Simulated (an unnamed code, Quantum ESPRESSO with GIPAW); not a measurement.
# CH4N2S: NMR parameters from first principles

What would the 13C NMR spectrum of CH4N2S look like, and which site gives which line?

Program: Quantum ESPRESSO with GIPAW 8.0dev (patched build). Level of theory: DFT, PBEsol, plane-wave PAW (pslibrary 1.0.0 recipes), scalar-relativistic, GIPAW; a patched development version of the program. Results are calculated unless marked as measured.

## Step 1: The starting structure

Symmetry: Pmc2_1, No. 26, orthorhombic system. Conventional cell: a = 8.577 Å, b = 5.497 Å, c = 7.519 Å, α = 90.00°, β = 90.00°, γ = 90.00°. S has 1 C at 1.72 Å nearest. Nearest to S lie 1 C at 1.72 Å. N has 2 H at 1.03 Å and 1 C at 1.34 Å nearest. Nearest to N lie 2 H at 1.03 Å and 1 C at 1.33 Å. Nearest to C lie 2 N at 1.34 Å and 1 S at 1.72 Å. Nearest to C lie 2 N at 1.33 Å and 1 S at 1.72 Å. Farther neighbours and most contacts between anions are not listed.

The cell is a computed entry of the Materials Project; it need not be the form that is stable at ambient conditions.

This structure had its atoms relaxed beforehand (DFT, PBEsol, plane-wave PAW (pslibrary 1.0.0 recipes), Quantum ESPRESSO with GIPAW), starting from the database entry, since shieldings follow bond lengths closely.

## Step 2: Self-consistent run

First the ground state. The response equations take the occupied wavefunctions as exact, so conv_thr is set much tighter than for an energy. No empty states are asked for: the response is solved without them. The mesh has a spacing of 0.29 Å⁻¹ at most. The PAW files were made with ld1.x from the pslibrary 1.0.0 recipes, with GIPAW reconstruction switched on.

File run_scf.py:

```python
from ase import Atoms
from ase.calculators.espresso import Espresso, EspressoProfile

atoms = Atoms(
    ['S', 'S', 'S', 'S', 'N', 'N', 'N', 'N', 'N', 'N', 'N', 'N', 'C', 'C', 'C', 'C', 'H', 'H', 'H', 'H', 'H', 'H', 'H', 'H', 'H', 'H', 'H', 'H', 'H', 'H', 'H', 'H'],
    cell=[
        [8.57748400, 0.00000000, 0.00000000],
        [0.00000000, 5.49704300, 0.00000000],
        [0.00000000, 0.00000000, 7.51884600],
    ],
    scaled_positions=[
        [0.50000000, 0.13557567, 0.05774746],
        [0.50000000, 0.86442433, 0.55774746],
        [0.00000000, 0.35245034, -0.01081795],
        [0.00000000, 0.64754966, 0.48918205],
        [0.36645448, 0.47868079, 0.85900473],
        [0.63354552, 0.47868079, 0.85900473],
        [0.63354552, 0.52131921, 0.35900473],
        [0.36645448, 0.52131921, 0.35900473],
        [0.13321975, 0.93681777, 0.09033627],
        [0.86678025, 0.93681777, 0.09033627],
        [0.86678025, 0.06318223, 0.59033627],
        [0.13321975, 0.06318223, 0.59033627],
        [0.50000000, 0.38092340, 0.91574571],
        [0.50000000, 0.61907660, 0.41574571],
        [0.00000000, 0.05618211, 0.06224166],
        [0.00000000, 0.94381789, 0.56224166],
        [0.25980796, 0.41902306, 0.90617101],
        [0.74019204, 0.41902306, 0.90617101],
        [0.74019204, 0.58097694, 0.40617101],
        [0.25980796, 0.58097694, 0.40617101],
        [0.37136930, 0.62767320, 0.77533205],
        [0.62863070, 0.62767320, 0.77533205],
        [0.62863070, 0.37232680, 0.27533205],
        [0.37136930, 0.37232680, 0.27533205],
        [0.24036942, 0.01866535, 0.07192446],
        [0.75963058, 0.01866535, 0.07192446],
        [0.75963058, 0.98133465, 0.57192446],
        [0.24036942, 0.98133465, 0.57192446],
        [0.12996598, 0.76096993, 0.13562404],
        [0.87003402, 0.76096993, 0.13562404],
        [0.87003402, 0.23903007, 0.63562404],
        [0.12996598, 0.23903007, 0.63562404],
    ],
    pbc=True,
)
atoms.calc = Espresso(
    profile=EspressoProfile(command='mpirun -np 4 pw.x -nk 4', pseudo_dir='./'),
    pseudopotentials={
        'S': 'S.pbesol-n-kjpaw_psl.1.0.0-gipaw.UPF',
        'N': 'N.pbesol-n-kjpaw_psl.1.0.0-gipaw.UPF',
        'C': 'C.pbesol-n-kjpaw_psl.1.0.0-gipaw.UPF',
        'H': 'H.pbesol-kjpaw_psl.1.0.0-gipaw.UPF',
    },
    input_data={
        'control': {'calculation': 'scf', 'prefix': 'x', 'outdir': './tmp/'},
        'system': {'ecutwfc': 55, 'ecutrho': 340, 'nbnd': 48},
        'electrons': {'conv_thr': 1.0e-10, 'mixing_beta': 0.7, 'electron_maxstep': 100},
    },
    kpts=(3, 4, 3),
    koffset=(1, 1, 1),
)
print('energy', atoms.get_potential_energy(), 'eV')
```

ASE writes espresso.pwi from it and starts pw.x, whose log goes to espresso.pwo.

The run is started by

```
$ python run_scf.py
```

What it wrote:

```text
Warning: card &CELL ignored
Warning: card &FCP ignored
Warning: card &RISM ignored
[...]
as large as its charge; the limit is 4.5
     Functions over the limit replaced by smooth ones with the moment of the charge, as mend_augmentation asks: 2
     This moves results (see INPUT_PW). Waves and levels in the save fit builds from 8.0dev_s219 on
     using ibrav=0 with symmetry is DISCOURAGED, use correct ibrav instead

     bravais-lattice index     =            0
     lattice parameter (alat)  =      16.2091  a.u.
     unit-cell volume          =    2392.4168 (a.u.)^3
     number of atoms/cell      =           32
     number of atomic types    =            4
     number of electrons       =        96.00
     number of Kohn-Sham states=           48
     kinetic-energy cutoff     =      55.0000  Ry
     charge density cutoff     =     340.0000  Ry
     scf convergence threshold =      1.0E-10
     mixing beta               =       0.7000
     number of iterations used =            8  plain     mixing
     Exchange-correlation= SLA-PW-PSX-PSC
                           (   1   4  10   8   0   0   0)
[...]
S                 6.00    32.06000     S ( 1.00)
     N                 5.00    14.00700     N ( 1.00)
     C                 4.00    12.01100     C ( 1.00)
     H                 1.00     1.00800     H ( 1.00)

      4 Sym. Ops. (no inversion) found ( 2 have fractional translation)
[...]
number of k points=     8
[...]
Dense  grid:   253329 G-vectors     FFT dimensions: (  96,  64,  90)

     Smooth grid:   131975 G-vectors     FFT dimensions: (  80,  50,  72)

     Check: negative core charge=   -0.000006

     Initial potential from superposition of free atoms

     starting charge      95.9995, renormalised to      96.0000
     Starting wfcs are   80 randomized atomic wfcs

     Self-consistent Calculation

     iteration #  1     ecut=    55.00 Ry     beta= 0.70
     Davidson diagonalization with overlap
     ethr =  1.00E-02,  avg # of iterations =  2.0

     total energy              =    -572.67610239 Ry
     estimated scf accuracy    <       3.15701946 Ry

     iteration #  2     ecut=    55.00 Ry     beta= 0.70
     Davidson diagonalization with overlap
     ethr =  3.29E-03,  avg # of iterations =  4.1

     total energy              =    -573.55744172 Ry
     estimated scf accuracy    <       1.84130857 Ry

     iteration #  3     ecut=    55.00 Ry     beta= 0.70
     Davidson diagonalization with overlap
     ethr =  1.92E-03,  avg # of iterations =  2.0

     total energy              =    -573.84896117 Ry
     estimated scf accuracy    <       0.03765877 Ry

[...]
total energy              =    -573.87787699 Ry
[...]
iteration # 14     ecut=    55.00 Ry     beta= 0.70
     Davidson diagonalization with overlap
     ethr =  3.90E-13,  avg # of iterations =  5.0

     total energy              =    -573.87787699 Ry
     estimated scf accuracy    <          1.4E-10 Ry

     iteration # 15     ecut=    55.00 Ry     beta= 0.70
     Davidson diagonalization with overlap
     ethr =  1.44E-13,  avg # of iterations =  2.0

     End of self-consistent calculation
     [one-electron energies left out]

!    total energy              =    -573.87787699 Ry
     total all-electron energy =     -4384.063535 Ry
     estimated scf accuracy    <          5.6E-11 Ry

     The total energy is the sum of the following terms:
     one-electron contribution =    -181.05785350 Ry
     hartree contribution      =     125.12110540 Ry
     xc contribution           =     -95.06857449 Ry
     ewald contribution        =    -158.84620079 Ry
     one-center paw contrib.   =    -264.02635361 Ry

     convergence has been achieved in  15 iterations
[...]
JOB DONE.
```

Elapsed: 76 s, on 4 MPI ranks of Arm Neoverse V2, shared host; peak memory 2 GiB.

It converged in 15 cycles to an estimated accuracy of 6e-11 Ry, on 8 irreducible k-points.

## Step 3: GIPAW: job nmr

The job finds the current that a weak uniform field induces (applied as a long wave, q_gipaw) and the field that this current makes at each nucleus. On atoms with p or d valence electrons much of the paramagnetic part arises close to the nucleus, where the PAW partial waves rebuild the true states. pawproj makes the reconstruction use the PAW data sets' own projectors.

File nmr.in:

```
&inputgipaw
  job = 'nmr'
  prefix = 'x'
  tmp_dir = './tmp/'
  restart_mode = 'from_scratch'
  verbosity = 'low'
  q_gipaw = 0.01
  spline_ps = .true.
  conv_threshold = 1.0d-11
  use_nmr_macroscopic_shape = .false.
  pawproj(1) = .true.
  pawproj(2) = .true.
  pawproj(3) = .true.
  pawproj(4) = .true.
/
```

The run is started by

```
$ mpirun -np 4 gipaw.x -in nmr.in > nmr.out
```

What it wrote:

```text
[banner, memory and clock lines left out]
[a note of our patched build left out]

     Parallelizing q-star over 1 images

     IMPORTANT: XC functional enforced from input :
     Exchange-correlation= PBESOL
                           (   1   4  10   8   0   0   0)
     Any further DFT definition will be discarded
     Please, verify this is what you really want

     In N.pbesol-n-kjpaw_psl.1.0.0-gipaw.UPF the largest augmentation function (projectors 1 and 4, L = 1) is 9.4 times
     as large as its charge; the limit is 4.5
     Functions over the limit replaced by smooth ones with the moment of the charge, as in the saved run: 2

     Check: negative core charge=   -0.000006
[...]
projs nearly linearly dependent: l=0  n1,n2= 1, 2  s=  0.99970544
[...]
alpha_pv=     38.7448 eV

     spline_ps is .false., expect some extrapolation errors

     q-space interpolation up to    66.00 Rydberg

     GIPAW job: nmr
     NMR macroscopic correction: no
[...]
Computing the magnetic susceptibility     isolve=0    ethr=  0.1000E-10
     Starting from scratch
     k-point #    1 of     8      pool #  1    cpu time:       1.7
[...]
End of magnetic susceptibility calculation

     f-sum rule (1st term):
           -96.0377          0.0000          0.0000
             0.0000        -96.0802          0.0000
             0.0000          0.0000        -95.9290

     f-sum rule (2nd term):
            -1.3914          0.0000          0.0000
             0.0000         -1.3572          0.0000
             0.0000          0.0000         -1.5092

     f-sum rule (should be   -97.4365):
           -97.4291          0.0000          0.0000
             0.0000        -97.4374          0.0000
             0.0000          0.0000        -97.4382

[... susceptibilities left out ...]
     Contributions to the NMR chemical shifts: -------------------------------

     Macroscopic shape contribution in ppm:                    0.00
             0.0000          0.0000          0.0000
             0.0000          0.0000          0.0000
             0.0000          0.0000          0.0000

     Core contribution in ppm:

     Atom  1  S   pos: (  0.500000  0.086886  0.050620)  core sigma:         978.84
     Atom  2  S   pos: (  0.500000  0.553983  0.488910)  core sigma:         978.84
     Atom  3  S   pos: (  0.000000  0.225874 -0.009483)  core sigma:         978.84
     Atom  4  S   pos: (  0.000000  0.414994  0.428807)  core sigma:         978.84
     Atom  5  N   pos: (  0.366454  0.306772  0.752986)  core sigma:         235.22
     Atom  6  N   pos: (  0.633546  0.306772  0.752986)  core sigma:         235.22
     Atom  7  N   pos: (  0.633546  0.334097  0.314696)  core sigma:         235.22
     Atom  8  N   pos: (  0.366454  0.334097  0.314696)  core sigma:         235.22
     Atom  9  N   pos: (  0.133220  0.600377  0.079187)  core sigma:         235.22
     Atom 10  N   pos: (  0.866780  0.600377  0.079187)  core sigma:         235.22
     Atom 11  N   pos: (  0.866780  0.040492  0.517477)  core sigma:         235.22
     Atom 12  N   pos: (  0.133220  0.040492  0.517477)  core sigma:         235.22
     Atom 13  C   pos: (  0.500000  0.244122  0.802724)  core sigma:         199.99
     Atom 14  C   pos: (  0.500000  0.396747  0.364434)  core sigma:         199.99
     Atom 15  C   pos: (  0.000000  0.036005  0.054560)  core sigma:         199.99
     Atom 16  C   pos: (  0.000000  0.604864  0.492849)  core sigma:         199.99
     Atom 17  H   pos: (  0.259808  0.268539  0.794331)  core sigma:           0.00
     Atom 18  H   pos: (  0.740192  0.268539  0.794331)  core sigma:           0.00
     Atom 19  H   pos: (  0.740192  0.372330  0.356041)  core sigma:           0.00
     Atom 20  H   pos: (  0.259808  0.372330  0.356041)  core sigma:           0.00
     Atom 21  H   pos: (  0.371369  0.402256  0.679640)  core sigma:           0.00
     Atom 22  H   pos: (  0.628631  0.402256  0.679640)  core sigma:           0.00
     Atom 23  H   pos: (  0.628631  0.238613  0.241350)  core sigma:           0.00
     Atom 24  H   pos: (  0.371369  0.238613  0.241350)  core sigma:           0.00
     Atom 25  H   pos: (  0.240369  0.011962  0.063048)  core sigma:           0.00
     Atom 26  H   pos: (  0.759631  0.011962  0.063048)  core sigma:           0.00
[...]
Atom 31  H   pos: (  0.870034  0.153187  0.557175)  core sigma:           0.00
     Atom 32  H   pos: (  0.129966  0.153187  0.557175)  core sigma:           0.00

     Bare contribution in ppm:

     Atom  1  S   pos: (  0.500000  0.086886  0.050620)  bare sigma:          19.90
[...]
Atom  2  S   pos: (  0.500000  0.553983  0.488910)  bare sigma:          19.90
[...]
Atom  3  S   pos: (  0.000000  0.225874 -0.009483)  bare sigma:          22.53
[...]
Atom  4  S   pos: (  0.000000  0.414994  0.428807)  bare sigma:          22.53
[...]
Atom  5  N   pos: (  0.366454  0.306772  0.752986)  bare sigma:          -1.72
[...]
Atom  6  N   pos: (  0.633546  0.306772  0.752986)  bare sigma:          -1.72
[...]
Atom  7  N   pos: (  0.633546  0.334097  0.314696)  bare sigma:          -1.72
[...]
Atom 24  H   pos: (  0.371369  0.238613  0.241350)  para_lq sigma:           0.00
[...]
Atom 25  H   pos: (  0.240369  0.011962  0.063048)  para_lq sigma:           0.00
[...]
Atom 26  H   pos: (  0.759631  0.011962  0.063048)  para_lq sigma:           0.00
[...]
Atom 31  H   pos: (  0.870034  0.153187  0.557175)  para_lq sigma:           0.00
[...]
Atom 32  H   pos: (  0.129966  0.153187  0.557175)  para_lq sigma:           0.00
[...]
Total NMR chemical shifts in ppm: ---------------------------------------
     (adopting the Simpson convention for anisotropy and asymmetry)-----------

     Atom  1  S   pos: (  0.500000  0.086886  0.050620)  Total sigma:         418.74
           296.6187         -0.0000          0.0000
             0.0000        476.8582        -62.9007
            -0.0000        -48.4065        482.7394

     S       1    anisotropy:   -183.18    eta:    0.9127
[...]
Atom  2  S   pos: (  0.500000  0.553983  0.488910)  Total sigma:         418.74
[... its tensor is left out ...]
     Atom  3  S   pos: (  0.000000  0.225874 -0.009483)  Total sigma:         447.44
           303.3542          0.0000          0.0000
             0.0000        583.4972        -58.4525
             0.0000        -44.1690        455.4761

     S       3    anisotropy:    231.12    eta:    0.8703
[...]
Atom  4  S   pos: (  0.000000  0.414994  0.428807)  Total sigma:         447.44
[... its tensor is left out ...]
     Atom  5  N   pos: (  0.366454  0.306772  0.752986)  Total sigma:         100.91
            90.2778        -49.4666         38.8035
           -52.4862         99.1612         36.2793
            37.2050         35.3173        113.2859

     N       5    anisotropy:   -127.90    eta:    0.0570
[...]
Atom  6  N   pos: (  0.633546  0.306772  0.752986)  Total sigma:         100.91
[... its tensor is left out ...]
     Atom  7  N   pos: (  0.633546  0.334097  0.314696)  Total sigma:         100.91
[... its tensor is left out ...]
     Atom  8  N   pos: (  0.366454  0.334097  0.314696)  Total sigma:         100.91
[... its tensor is left out ...]
     Atom  9  N   pos: (  0.133220  0.600377  0.079187)  Total sigma:         101.94
           100.1977        -59.3315         19.1054
           -56.2143         74.9489         21.0005
            18.6121         20.9450        130.6717

     N       9    anisotropy:   -121.12    eta:    0.1150
[...]
Atom 10  N   pos: (  0.866780  0.600377  0.079187)  Total sigma:         101.94
[... its tensor is left out ...]
     Atom 11  N   pos: (  0.866780  0.040492  0.517477)  Total sigma:         101.94
[... its tensor is left out ...]
     Atom 12  N   pos: (  0.133220  0.040492  0.517477)  Total sigma:         101.94
[... its tensor is left out ...]
     Atom 13  C   pos: (  0.500000  0.244122  0.802724)  Total sigma:         -10.32
           -92.9283          0.0000          0.0000
            -0.0000         15.6360         68.7076
             0.0000         71.6704         46.3348

     C      13    anisotropy:    169.73    eta:    0.4601
[...]
Atom 14  C   pos: (  0.500000  0.396747  0.364434)  Total sigma:         -10.32
[... its tensor is left out ...]
     Atom 15  C   pos: (  0.000000  0.036005  0.054560)  Total sigma:          -7.32
           -90.7567          0.0000          0.0000
            -0.0000        -21.0415         39.9527
             0.0000         40.9678         89.8410

     C      15    anisotropy:    165.53    eta:    0.5122
[...]
Atom 16  C   pos: (  0.000000  0.604864  0.492849)  Total sigma:          -7.32
[... its tensor is left out ...]
     Atom 17  H   pos: (  0.259808  0.268539  0.794331)  Total sigma:          14.30
            24.9969          2.3143         -2.8657
             2.3641          8.2333         -1.2674
            -3.7787         -1.3484          9.6549

     H      17    anisotropy:     17.64    eta:    0.1648
[...]
Atom 18  H   pos: (  0.740192  0.268539  0.794331)  Total sigma:          14.30
[... its tensor is left out ...]
     Atom 19  H   pos: (  0.740192  0.372330  0.356041)  Total sigma:          14.30
[... its tensor is left out ...]
     Atom 20  H   pos: (  0.259808  0.372330  0.356041)  Total sigma:          14.30
[... its tensor is left out ...]
     Atom 21  H   pos: (  0.371369  0.402256  0.679640)  Total sigma:          14.36
            11.6209         -1.9069          0.2163
             0.4180         15.7620         -9.4582
            -1.4437         -8.7063         15.7027

     H      21    anisotropy:     15.68    eta:    0.5097
[...]
Atom 22  H   pos: (  0.628631  0.402256  0.679640)  Total sigma:          14.36
[... its tensor is left out ...]
     Atom 23  H   pos: (  0.628631  0.238613  0.241350)  Total sigma:          14.36
[... its tensor is left out ...]
     Atom 24  H   pos: (  0.371369  0.238613  0.241350)  Total sigma:          14.36
[... its tensor is left out ...]
     Atom 25  H   pos: (  0.240369  0.011962  0.063048)  Total sigma:          14.39
            25.5489          3.9393         -0.8592
             3.9705         10.4878         -0.9463
            -1.1373         -1.0933          7.1204

     H      25    anisotropy:     18.32    eta:    0.2364
[...]
Atom 26  H   pos: (  0.759631  0.011962  0.063048)  Total sigma:          14.39
[... its tensor is left out ...]
     Atom 27  H   pos: (  0.759631  0.628907  0.501337)  Total sigma:          14.39
[... its tensor is left out ...]
     Atom 28  H   pos: (  0.240369  0.628907  0.501337)  Total sigma:          14.39
[... its tensor is left out ...]
     Atom 29  H   pos: (  0.129966  0.487682  0.118885)  Total sigma:          16.44
            13.7736         -3.5296          1.2114
            -1.2444         21.8745         -2.1156
             0.1070         -2.9177         13.6678

     H      29    anisotropy:     10.19    eta:    0.0250
[...]
Atom 30  H   pos: (  0.870034  0.487682  0.118885)  Total sigma:          16.44
[... its tensor is left out ...]
     Atom 31  H   pos: (  0.870034  0.153187  0.557175)  Total sigma:          16.44
[... its tensor is left out ...]
     Atom 32  H   pos: (  0.129966  0.153187  0.557175)  Total sigma:          16.44
[... its tensor is left out ...]
```

The job ended after 15 min (4 MPI ranks; peak memory 1.1 GiB; 60 min of CPU time).

The f-sum rule is met to 0.0074 of 97.4 (0.008 %). Converged shieldings require that this miss be small, but a small miss does not prove them. This build smooths some augmentation functions of the files as it reads them, which, it says, moves results; by how much was not measured here.

From the symmetric part of each tensor, with principal values σ11 ≤ σ22 ≤ σ33: σ_iso is their mean, the span is σ33 − σ11 and the skew 3(σ_iso − σ22)/span. (gipaw.x prints an anisotropy in another convention.)

```csv
site,atom no.,atoms in cell,σ_iso (ppm),span (ppm),skew
S(1),1,2,418.7,238.9,-0.07
S(2),3,2,447.4,298.2,0.10
N(1),5,4,100.9,130.3,-0.93
N(2),9,4,101.9,125.8,-0.85
C(1),13,2,-10.3,195.8,0.47
C(2),15,2,-7.3,193.8,0.42
H(1),17,4,14.30,18.61,0.79
H(2),21,4,14.36,18.34,0.42
H(3),25,4,14.39,19.77,0.71
H(4),29,4,16.44,10.28,0.97
```

The macroscopic shape term is switched off. For a spherical sample the valence susceptibility of this run would add about 7 ppm to every site, a rough estimate, since the susceptibility converges slowly and lacks part of the PAW terms. Differences within the crystal don't depend on it, but shieldings of different compounds can't be compared to better than a few ppm without it.

In this run the largest span is that of S(2) (site symmetry m), with principal values 303.4, 437.4 and 601.5 ppm. On S(2) the most shielded direction lies along its short bond to C.

(Part 1 of 2 ends here.)

[Banner, clock, file and message-heading lines were taken out of the pw.x and gipaw.x logs.]

[Logs are printed without paths, hosts, clocks, repeated set-up lines and the standing remarks that a program may print on its own settings, such as how far it seeks lower states.]

[Hosts, paths, dates, database ids (printed as entryN), source tags and the programs' standing remarks are cut or masked in the printed files.]

[Where no reference line passes its bar on scatter, no shift is given, so a measured shift of this compound may stand uncompared.]
